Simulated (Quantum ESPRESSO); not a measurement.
**ZnS (F-43m): potentials for phonons**

Wanted: the same phonon run on ZnS (F-43m) at several levels.

Method: DFT LDA, scalar-relativistic, plane waves, JTH PAW pseudopotentials, in Quantum ESPRESSO 7.5.

This is a report of a sequence of runs, with most program output left out.

The database entry behind the starting cell differs from later determinations by our own check (about 0.1 % short), so it need not match the best structure at ambient conditions.

## (1) The structure

Symmetry: F-43m, No. 216, cubic system. Conventional cell: a = 5.404 Å, b = 5.404 Å, c = 5.404 Å, α = 90.00°, β = 90.00°, γ = 90.00°. Nearest to Zn lie 4 S at 2.34 Å. Nearest to S lie 4 Zn at 2.34 Å. Farther neighbours and most contacts between anions are not listed.

## (2) A probe with smearing

A cheap run with smearing and empty bands tells whether the crystal has a gap, which decides between fixed occupations and smearing later on.

Contents of probe.in:

```
&CONTROL
  calculation = 'scf'
  prefix      = 'x'
  outdir      = './tmp'
  pseudo_dir  = './pseudo'
  tprnfor     = .true.
  tstress     = .true.
  verbosity   = 'high'
/
&SYSTEM
  ibrav       = 0
  nat         = 2
  ntyp        = 2
  ecutwfc     = 50.0
  ecutrho     = 250.0
  occupations = 'smearing'
  smearing    = 'gaussian'
  degauss     = 0.01
/
&ELECTRONS
  conv_thr         = 1.0d-07
  mixing_beta      = 0.7
  electron_maxstep = 100
/
ATOMIC_SPECIES
 Zn     65.3800  Zn.upf
 S      32.0600  S.upf
CELL_PARAMETERS angstrom
     0.000000000    2.702000000    2.702000000
     2.702000000    0.000000000    2.702000000
     2.702000000    2.702000000    0.000000000
ATOMIC_POSITIONS crystal
 Zn     0.250000000   0.250000000   0.250000000
 S      0.000000000   0.000000000   0.000000000
K_POINTS automatic
 6 6 6 0 0 0
```

On the command line:

```console
> OMP_NUM_THREADS=1 mpirun -n 4 pw.x -nk 4 -in probe.in > probe.out
```

It took 3.5 s on 4 MPI ranks of Arm Neoverse V1, shared host.

Read from the output:

- volume per atom: 19.73 Å³
- pressure: -5.027 GPa
- gap on the k-mesh: 1.845 eV

A gap of 1.8 eV opens on this mesh, so the crystal is taken as an insulator; the start stands at -5.0 GPa.

## (3) Relaxing the cell and atoms

The relaxation runs at a cutoff a fifth above that of the response, since stress converges more slowly with the basis than frequencies do. Forces and stress are brought to rest with tight thresholds.

Contents of relax.in:

```
&CONTROL
  calculation   = 'vc-relax'
  prefix        = 'x'
  outdir        = './tmp'
  pseudo_dir    = './pseudo'
  tprnfor       = .true.
  tstress       = .true.
  forc_conv_thr = 2.0d-05
  etot_conv_thr = 1.0d-07
  nstep         = 40
/
&SYSTEM
  ibrav       = 0
  nat         = 2
  ntyp        = 2
  ecutwfc     = 60
  ecutrho     = 300.0
  occupations = 'fixed'
  nbnd        = 11
/
&ELECTRONS
  conv_thr         = 1.0d-11
  mixing_beta      = 0.7
  electron_maxstep = 100
/
&IONS
/
&CELL
  press_conv_thr = 0.2
/
ATOMIC_SPECIES
 Zn     65.3800  Zn.upf
 S      32.0600  S.upf
CELL_PARAMETERS angstrom
     0.000000000    2.702000000    2.702000000
     2.702000000    0.000000000    2.702000000
     2.702000000    2.702000000    0.000000000
ATOMIC_POSITIONS crystal
 Zn     0.250000000   0.250000000   0.250000000
 S      0.000000000   0.000000000   0.000000000
K_POINTS automatic
 8 8 8 0 0 0
```

On the command line:

```console
> OMP_NUM_THREADS=1 mpirun -n 4 pw.x -nk 4 -in relax.in > relax.out
```

Run time: 59 s. Hardware: 4 MPI ranks; 3.9 min of CPU time.

Relaxation path:

```tsv
step	energy less that of the first step (eV)	largest force (eV/Å)	pressure (GPa)	volume (Å³)
1	0.0000	0.0000	-4.72	39.45
2	-0.0229	0.0000	-3.04	38.51
3	-0.0370	0.0000	-0.13	37.13
4	-0.0371	0.0000	0.01	37.07
5	-0.0371	0.0000	0.00	37.07
6	-0.0362	0.0000	-0.01	37.07
```

```tsv
conventional cell, symmetrised	before	after	change
a (Å)	5.404	5.293	-2.1 %
b (Å)	5.404	5.293	-2.1 %
c (Å)	5.404	5.293	-2.1 %
volume (Å³/atom)	19.73	18.54	-6.0 %
```

Final coordinates:

```
Zn S
1.0
     0.00000    2.64656    2.64656
     2.64656    0.00000    2.64656
     2.64656    2.64656    0.00000
Zn S
1 1
Direct
  0.25000 0.25000 0.25000
  0.00000 0.00000 0.00000
```

The last row of the table of steps is pw.x's closing run on a basis chosen anew for the final cell, so its energy can jump.

Numbers from this step:

```
volume per atom   : 18.54 Å³
pressure          : -0.008 GPa
gap on the k-mesh : 2.123 eV
```

The volume changes by -6.0 % from the cell with which this run began.

## (4) Self-consistent run for the response

The response is built on this ground state, so it is converged far tighter than an energy would need. With a gap, occupations are fixed, which also allows the response to an electric field.

Contents of scf.in:

```
&CONTROL
  calculation = 'scf'
  prefix      = 'x'
  outdir      = './tmp'
  pseudo_dir  = './pseudo'
  tprnfor     = .true.
  tstress     = .true.
/
&SYSTEM
  ibrav       = 0
  nat         = 2
  ntyp        = 2
  ecutwfc     = 50.0
  ecutrho     = 250.0
  occupations = 'fixed'
  nbnd        = 11
/
&ELECTRONS
  conv_thr         = 1.0d-12
  mixing_beta      = 0.7
  electron_maxstep = 100
/
ATOMIC_SPECIES
 Zn     65.3800  Zn.upf
 S      32.0600  S.upf
CELL_PARAMETERS angstrom
     0.000000000    2.646557154    2.646557154
     2.646557154    0.000000000    2.646557154
     2.646557154    2.646557154    0.000000000
ATOMIC_POSITIONS crystal
 Zn     0.250000000   0.250000000   0.250000000
 S      0.000000000   0.000000000   0.000000000
K_POINTS automatic
 8 8 8 0 0 0
```

On the command line:

```console
> OMP_NUM_THREADS=1 mpirun -n 4 pw.x -nk 4 -in scf.in > scf.out
```

It took 5.1 s on 4 MPI ranks; 20 s of CPU time.

This step gave:

| Property | Result |
| --- | --- |
| pressure | 0.037 GPa |

The cell stands at 0.037 GPa, close enough for phonons.

## (5) Zone-centre response

At q = 0 one unit cell holds all displacements; symmetry groups them into irreducible representations that are solved one by one. The response to a field gives ε∞ and the Born charges, which polar modes need.

Contents of ph.in:

```
phonons
&INPUTPH
  prefix = 'x'
  outdir = './tmp'
  fildyn = 'g.dyn'
  tr2_ph = 1.0d-18
  epsil  = .true.
/
0.000000000000 0.000000000000 0.000000000000
```

On the command line:

```console
> OMP_NUM_THREADS=1 mpirun -n 4 ph.x -nk 4 -in ph.in > ph.out
```

Elapsed: 55 s, on 4 MPI ranks.

Numbers from this step:

```
miss of the charge sum rule                                       : 0.02287 e
largest acoustic frequency at the zone centre before the sum rule : -4.89 cm⁻¹
highest optical zone-centre mode (no LO-TO term)                  : 291.5 cm⁻¹
lowest optical zone-centre mode                                   : 291.5 cm⁻¹
mean high-frequency dielectric constant                           : 6.311
largest Born charge in size (third of the trace)                  : 1.928 e
```

Born charge (rows field, columns displacement), before the sum rule (e), principal values of the symmetric part by kind of site:

```tsv
atom	atoms with these values	low	middle	high	mean
Zn1	1	1.91	1.91	1.91	1.91
S2	1	-1.93	-1.93	-1.93	-1.93
```

In full for Zn1:

```
1.91 0.00 0.00
0.00 1.91 0.00
0.00 0.00 1.91
```

High-frequency dielectric tensor:

```
6.31 0.00 0.00
0.00 6.31 0.00
0.00 0.00 6.31
```

The acoustic modes at Γ come out as far as 4.9 cm⁻¹ from zero, where they should vanish, a small numerical error; the Born charges miss their sum rule by 0.023 e, which is fair.

## (6) Zone-centre analysis

A rigid shift of the crystal must cost nothing, but grids and finite bases break this; the acoustic sum rule is imposed before the matrix is diagonalised again. With Born charges the intensities follow, and the static dielectric tensor.

Contents of dynmat.in:

```
&INPUT
  fildyn = 'g.dyn'
  asr    = 'simple'
  fileig = 'dynmat.eig'
  lperm  = .true.
/
```

On the command line:

```console
> dynmat.x -in dynmat.in > dynmat.out
```

Elapsed: 0.45 s, on 1 thread.

Read from the output:

* mean static dielectric constant: 8.978

Unit eigenvectors of the mass-weighted matrix after the sum rule; no LO-TO term. Modes at Γ, with each element's share of the kinetic energy:

```tsv
mode	frequency (cm⁻¹)	symmetry	Zn %	S %
1	0.0	acoustic	67	33
2	0.0	acoustic	67	33
3	0.0	acoustic	67	33
4	291.5	T2	33	67
5	291.5	T2	33	67
6	291.5	T2	33	67
```

Displacements in mode 4 (291.5 cm⁻¹), the largest set to 1:
```
Zn1  0.00 -0.49  0.00
S2   0.00  1.00  0.00
```

Degenerate modes summed, no LO-TO term. Lines of the infrared spectrum (strongest = 100):

```tsv
position (cm⁻¹)	lines merged	label	IR intensity, relative
292	3	T2	100
```

Static dielectric tensor (ions relaxed, fixed cell):

```
8.98 0.00 0.00
0.00 8.98 0.00
0.00 0.00 8.98
```

The rule moves no optical mode by more than 0.1 cm⁻¹.

## (7) Modes along a direction of q (1 0 0)

A longitudinal polar mode sets up a macroscopic field that stiffens it; the term hangs on the direction from which q goes to zero.

Contents of dynmat.in:

```
&INPUT
  fildyn = 'g.dyn'
  asr    = 'simple'
  fileig = 'dynmat.eig'
  q(1)   = 1.0
  q(2)   = 0.0
  q(3)   = 0.0
/
```

On the command line:

```console
> dynmat.x -in dynmat.in > dynmat.out
```

Run time: 0.45 s. Hardware: 1 thread.

Numbers from this step:

```yaml
highest_mode_moved_by_the_lo_to_term: 347.7 cm⁻¹
```

Zone-centre frequencies as printed; negative means imaginary. Modes:

```tsv
mode	frequency (cm⁻¹)
1	0
2	0
3	0
4	291.5
5	291.5
6	347.7
```

The field moves one mode, from 292 to 348 cm⁻¹; the others stay.

## (8) Relaxing the cell and atoms, LDA, PseudoDojo NC

Each level has its own equilibrium cell, and frequencies belong to that cell.

The potential files change with the level, under the same file names as before.

This step: DFT LDA, scalar-relativistic, plane waves, PseudoDojo norm-conserving pseudopotentials (Quantum ESPRESSO 7.5).

Changes to relax.in since step 3:

```diff
@@ -15,6 +15,5 @@
   ntyp        = 2
-  ecutwfc     = 60
-  ecutrho     = 300.0
+  ecutwfc     = 101
   occupations = 'fixed'
-  nbnd        = 11
+  nbnd        = 15
 /
@@ -34,5 +33,5 @@
 CELL_PARAMETERS angstrom
-     0.000000000    2.702000000    2.702000000
-     2.702000000    0.000000000    2.702000000
-     2.702000000    2.702000000    0.000000000
+     0.000000000    2.646557154    2.646557154
+     2.646557154    0.000000000    2.646557154
+     2.646557154    2.646557154    0.000000000
 ATOMIC_POSITIONS crystal
```

On the command line:

```console
> OMP_NUM_THREADS=1 mpirun -n 4 pw.x -nk 4 -in relax.in > relax.out
```

Wall time 39 s (4 MPI ranks).

Little changed from the start: no atom moved by 0.005 Å and no cell edge by 0.1 %.

Numbers from this step:

```yaml
volume_per_atom: 18.58 Å³
pressure: 0 GPa
```

The volume changes by +0.3 % from the cell with which this run began.

## (9) Self-consistent run for the response, LDA, PseudoDojo NC

Changes to scf.in since step 4:

```diff
@@ -12,6 +12,5 @@
   ntyp        = 2
-  ecutwfc     = 50.0
-  ecutrho     = 250.0
+  ecutwfc     = 84.0
   occupations = 'fixed'
-  nbnd        = 11
+  nbnd        = 15
 /
@@ -26,5 +25,5 @@
 CELL_PARAMETERS angstrom
-     0.000000000    2.646557154    2.646557154
-     2.646557154    0.000000000    2.646557154
-     2.646557154    2.646557154    0.000000000
+     0.000000000    2.648780322    2.648780322
+     2.648780322    0.000000000    2.648780322
+     2.648780322    2.648780322    0.000000000
 ATOMIC_POSITIONS crystal
```

On the command line:

```console
> OMP_NUM_THREADS=1 mpirun -n 4 pw.x -nk 4 -in scf.in > scf.out
```

Wall time 10 s (4 MPI ranks).

## (10) Linear response at Γ, LDA, PseudoDojo NC

It starts from a fresh copy of the ground state of step 9.

ph.in is that of step 5.

On the command line:

```console
> OMP_NUM_THREADS=1 mpirun -n 4 ph.x -nk 4 -in ph.in > ph.out
```

Elapsed: 5.1 min, on 4 MPI ranks.

Numbers from this step:

* miss of the charge sum rule: 0.01922 e
* largest acoustic frequency at the zone centre before the sum rule: 2.87 cm⁻¹
* highest optical zone-centre mode (no LO-TO term): 291.2 cm⁻¹
* lowest optical zone-centre mode: 291.2 cm⁻¹
* mean high-frequency dielectric constant: 6.348
* largest Born charge in size (third of the trace): 1.929 e

Born charge (rows field, columns displacement), before the sum rule (e), principal values of the symmetric part by kind of site:

```tsv
atom	atoms with these values	low	middle	high	mean
Zn1	1	1.91	1.91	1.91	1.91
S2	1	-1.93	-1.93	-1.93	-1.93
```

In full for S2:

```
-1.93  0.00  0.00
 0.00 -1.93  0.00
 0.00  0.00 -1.93
```

The acoustic modes at Γ come out as far as 2.9 cm⁻¹ from zero, where they should vanish, a small numerical error; the Born charges miss their sum rule by 0.019 e, which is good.

## (11) Zone-centre analysis, LDA, PseudoDojo NC

Contents of dynmat.in:

```
&INPUT
  fildyn = 'g.dyn'
  asr    = 'simple'
  fileig = 'dynmat.eig'
  lperm  = .true.
/
```

On the command line:

```console
> dynmat.x -in dynmat.in > dynmat.out
```

Run time: 0.45 s. Hardware: 1 thread.

Numbers from this step:

* mean static dielectric constant: 9.023

Unit eigenvectors of the mass-weighted matrix after the sum rule; no LO-TO term. The modes at Γ (shares of kinetic energy by element, %):

```tsv
mode	frequency (cm⁻¹)	symmetry	Zn %	S %
1	0.0	acoustic	67	33
2	0.0	acoustic	67	33
3	0.0	acoustic	67	33
4	291.2	T2	33	67
5	291.2	T2	33	67
6	291.2	T2	33	67
```

With LDA and PseudoDojo NC the highest optical mode lies at 291 cm⁻¹, -0.1 % from the first level, in a cell 0.3 % larger.

## (12) The LO-TO splitting (0 0 1)

Contents of dynmat.in:

```
&INPUT
  fildyn = 'g.dyn'
  asr    = 'simple'
  fileig = 'dynmat.eig'
  q(1)   = 0.0
  q(2)   = 0.0
  q(3)   = 1.0
/
```

On the command line:

```console
> dynmat.x -in dynmat.in > dynmat.out
```

It took 0.45 s on 1 thread.

This step gave:

* highest mode moved by the LO-TO term: 347.1 cm⁻¹

Zone-centre frequencies as printed; negative means imaginary. Modes:

```tsv
mode	frequency (cm⁻¹)
1	0
2	0
3	0
4	291.2
5	291.2
6	347.1
```

The field moves one mode, from 291 to 347 cm⁻¹; the others stay.

## (13) All levels side by side

Simple sum rule. Levels:

```tsv
functional	potentials	ecutwfc (Ry)	k mesh	volume (Å³/atom)	pressure (GPa)	gap (eV)	optical mode 1 (cm⁻¹)	optical mode 2 (cm⁻¹)	optical mode 3 (cm⁻¹)	mean ε∞	CPU time (s)
LDA	JTH PAW	50	8x8x8	18.54	0.04	2.123	291.5	291.5	291.5	6.311	240.7
LDA	PseudoDojo norm-conserving	84	8x8x8	18.58	0	2.123	291.2	291.2	291.2	6.348	1263
```

## (14) Results

| Item | Value |
| --- | --- |
| space group after relaxation | F-43m |
| volume per atom | 18.5 Å³ |
| gap on the k-mesh | 2.12 eV |
| highest optical zone-centre mode (no LO-TO term) | 291.5 cm⁻¹ |
| highest mode moved by the LO-TO term | 347.7 cm⁻¹ |
| mean high-frequency dielectric constant | 6.31 |
| largest Born charge in size (third of the trace) | 1.93 e |
| mean static dielectric constant | 8.98 |
| imaginary optical modes at the zone centre, first level (no q mesh in this session) | none |
| highest listed optical mode, LDA with JTH PAW | 291.5 cm⁻¹ |
| highest listed optical mode, LDA with PseudoDojo NC | 291.2 cm⁻¹ |

In words: Counted from their means, the levels span 0.3 % in volume and 0.1 % in the highest listed mode, with one functional throughout. Left out of this account: PBE with JTH PAW, since it is gradient-corrected and no frozen-mode check or second program bears its response out. What is said of the levels holds for those shown. At the LDA level the optical modes of ZnS (F-43m) at the zone centre (no LO-TO term) lie at 292 cm⁻¹. Along the directions run, the highest mode that the macroscopic field moves lies at 348 cm⁻¹. Lattice motion raises the mean dielectric constant from 6.311 to 8.978. The Born charge of Zn is 1.905 e against a formal charge of +2, close to the ionic value. The Lyddane-Sachs-Teller relation holds: (ωLO/ωTO)² is 1.42 and ε₀/ε∞ is 1.42. These are harmonic frequencies at zero temperature: anharmonic shifts and linewidths and thermal expansion are left out.

[Host names and launcher messages were left out of these logs when they were recorded.]

[Logs are printed without paths, hosts, clocks, repeated set-up lines and the standing remarks that a program may print on its own settings, such as how far it seeks lower states.]

[Hosts, paths, dates, database ids (printed as entryN), source tags and the programs' standing remarks are cut or masked in the printed files.]
